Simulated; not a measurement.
Entries from a set of simulations; values are calculated unless marked as measured.

### BP (F-43m): phonons and vibrational spectra

It takes space group F-43m (No. 216, cubic). The conventional cell has a = 4.491 Å, b = 4.491 Å, c = 4.491 Å, α = 90.00°, β = 90.00°, γ = 90.00°. Nearest to B lie 4 P at 1.94 Å. Nearest to P lie 4 B at 1.94 Å. Farther neighbours are not listed.

```xyz
2
Lattice="0.0000 2.2453 2.2453 2.2453 0.0000 2.2453 2.2453 2.2453 0.0000" Properties=species:S:1:pos:R:3 pbc="T T T"
B     0.0000    0.0000    0.0000
P     1.1226    1.1226    1.1226
```

- method: DFT LDA, scalar-relativistic, plane waves, PAW; PAW set soft_1
- program: unnamed code
- settings of one run: cutoff 420 eV, 12×12×12 k-mesh, 4×4×4 q-mesh, fixed occupations, PAW set soft 1
- cost: 5 runs, 55 s in all on 4 threads of Intel Xeon Platinum 8488C (Sapphire Rapids), shared host (the runs of this entry)
- notes: The program’s warnings: phonon interpolation lacks quadrupole term. The program warns that the interpolation holds no quadrupole term, so branches close to Γ can be off in this crystal. The PAW files were made for PBE and serve the other functionals too. With the macroscopic field of the longitudinal modes the top of the zone-centre spectrum lies at 828 cm⁻¹, against 821 cm⁻¹ without it. These are harmonic frequencies at zero temperature: anharmonic shifts, linewidths and thermal expansion are left out.
- space group after relaxation (within 0.01 Å): F-43m
- volume per atom: 11.3 Å³
- gap on the k-mesh: 1.14 eV
- highest optical mode at the zone centre (no LO-TO term): 821 cm⁻¹
- top of the zone-centre spectrum with the field: 828 cm⁻¹
- lowest optical zone-centre mode: 821 cm⁻¹
- mean high-frequency dielectric constant: 9.18
- mean static dielectric constant: 9.35
- largest Born charge (third of the trace): -0.640 e
- lowest mode on the q mesh (acoustic modes at Γ apart): 178 cm⁻¹
- highest frequency on the path or at a solved wavevector: 829 cm⁻¹
- zero-point energy per atom: 103 meV
- heat capacity at 300 K: 14.5 J/(mol atoms K)
- vibrational entropy at 300 K: 9.89 J/(mol atoms K)
- Debye temperature (second moment): 1109 K
- imaginary modes on the 4×4×4 q mesh: none

The structure is a minimum as far as tested: no mode is imaginary at the 8 irreducible wavevectors of the 4×4×4 mesh, and the softest away from the acoustic zeros lies at 178 cm⁻¹. Without the field, the optical modes at Γ form one degenerate level at 821 cm⁻¹.

[Logs are printed without paths, hosts, clocks, repeated set-up lines and the standing remarks that a program may print on its own settings, such as how far it seeks lower states.]

[Hosts, paths, dates, database ids (printed as entryN), source tags and the programs' standing remarks are cut or masked in the printed files.]
